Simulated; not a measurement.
# AlP (F-43m): optical mode 1 T2, doublet against strain, fitted and tested on a withheld row

The database entry behind the starting cell differs from later determinations by our own check (0.1 to 0.3 % short, probably kX units), so it need not match the best structure at ambient conditions.

System: AlP (F-43m), 1 Al and 1 P in the cell. From the study “AlP (F-43m): modes against biaxial strain in the (111) plane”.

Method: DFT PBE, scalar-relativistic, plane waves, PAW; PAW set soft_1. Settings shared by all rows: cutoff 420 eV. These are harmonic frequencies at zero temperature: anharmonic shifts, linewidths and thermal expansion are left out. Only the zone centre was solved, so an instability at another wavevector cannot show here.

Without the LO-TO term; optical modes are counted from below at rest and tracked from member to member by their patterns, and modes that stay within 0.3 cm⁻¹ of each other stand once; labels, where given, are those at rest; the edges not held and the atoms are relaxed in each cell.

Computed values, one withheld:

```csv
strain (%),"optical mode 1 T2, doublet (cm⁻¹)"
-4,457.95
-3,451.09
-2,443.52
-1,435.28
0,426.46
1,417.06
2,407.20
3,?
4,386.27
```

Q: Fit the rows given and predict the optical mode 1 T2, doublet at strain = 3 %.

**Law.** A mode that keeps its pattern shifts smoothly with strain, linearly at first; a cubic holds the slope and its change. In symbols, ω = c0 + c1 x + c2 x² + c3 x³, x in %, with optical mode 1 T2, doublet in cm⁻¹.

**Fit.** Least squares on 8 rows gives c0 = 426.446, c1 = -9.1191, c2 = -0.27113 and c3 = 0.0099561.

```csv
strain (%),computed,fit,computed − fit
-4,457.95,457.947,0.003
-3,451.09,451.094,-0.004
-2,443.52,443.520,0.000
-1,435.28,435.284,-0.004
0,426.46,426.446,0.014
1,417.06,417.066,-0.006
2,407.20,407.203,-0.003
4,386.27,386.269,0.001
```

At zero strain the mode shifts by -9.12 cm⁻¹, or -2.14 %, for each percent of strain.

**Prediction.** At strain = 3 % the law predicts 396.917 cm⁻¹. The computed value is 396.91 cm⁻¹, within one unit of its last digit of the prediction. The row lies between fitted rows, so this is an interpolation. The miss is of the size of the rounding of the printed values.

Measured cost of this study's runs, whether or not they are used above (PBE, AlP, 2 atoms, cutoff 420 eV), all on 4 threads of Arm Neoverse V1, shared host:

| run | k-mesh | runs | wall time |
| --- | --- | --- | --- |
| cell relaxation | 8×8×8 | 1 | 1.8 s |
| cell relaxation | 12×12×12 | 9 | 1.9 to 11 s each |
| DFPT phonons | 12×12×12 | 9 | 17 to 26 s each |

[Logs are printed without paths, hosts, clocks, repeated set-up lines and the standing remarks that a program may print on its own settings, such as how far it seeks lower states.]

[Hosts, paths, dates, database ids (printed as entryN), source tags and the programs' standing remarks are cut or masked in the printed files.]
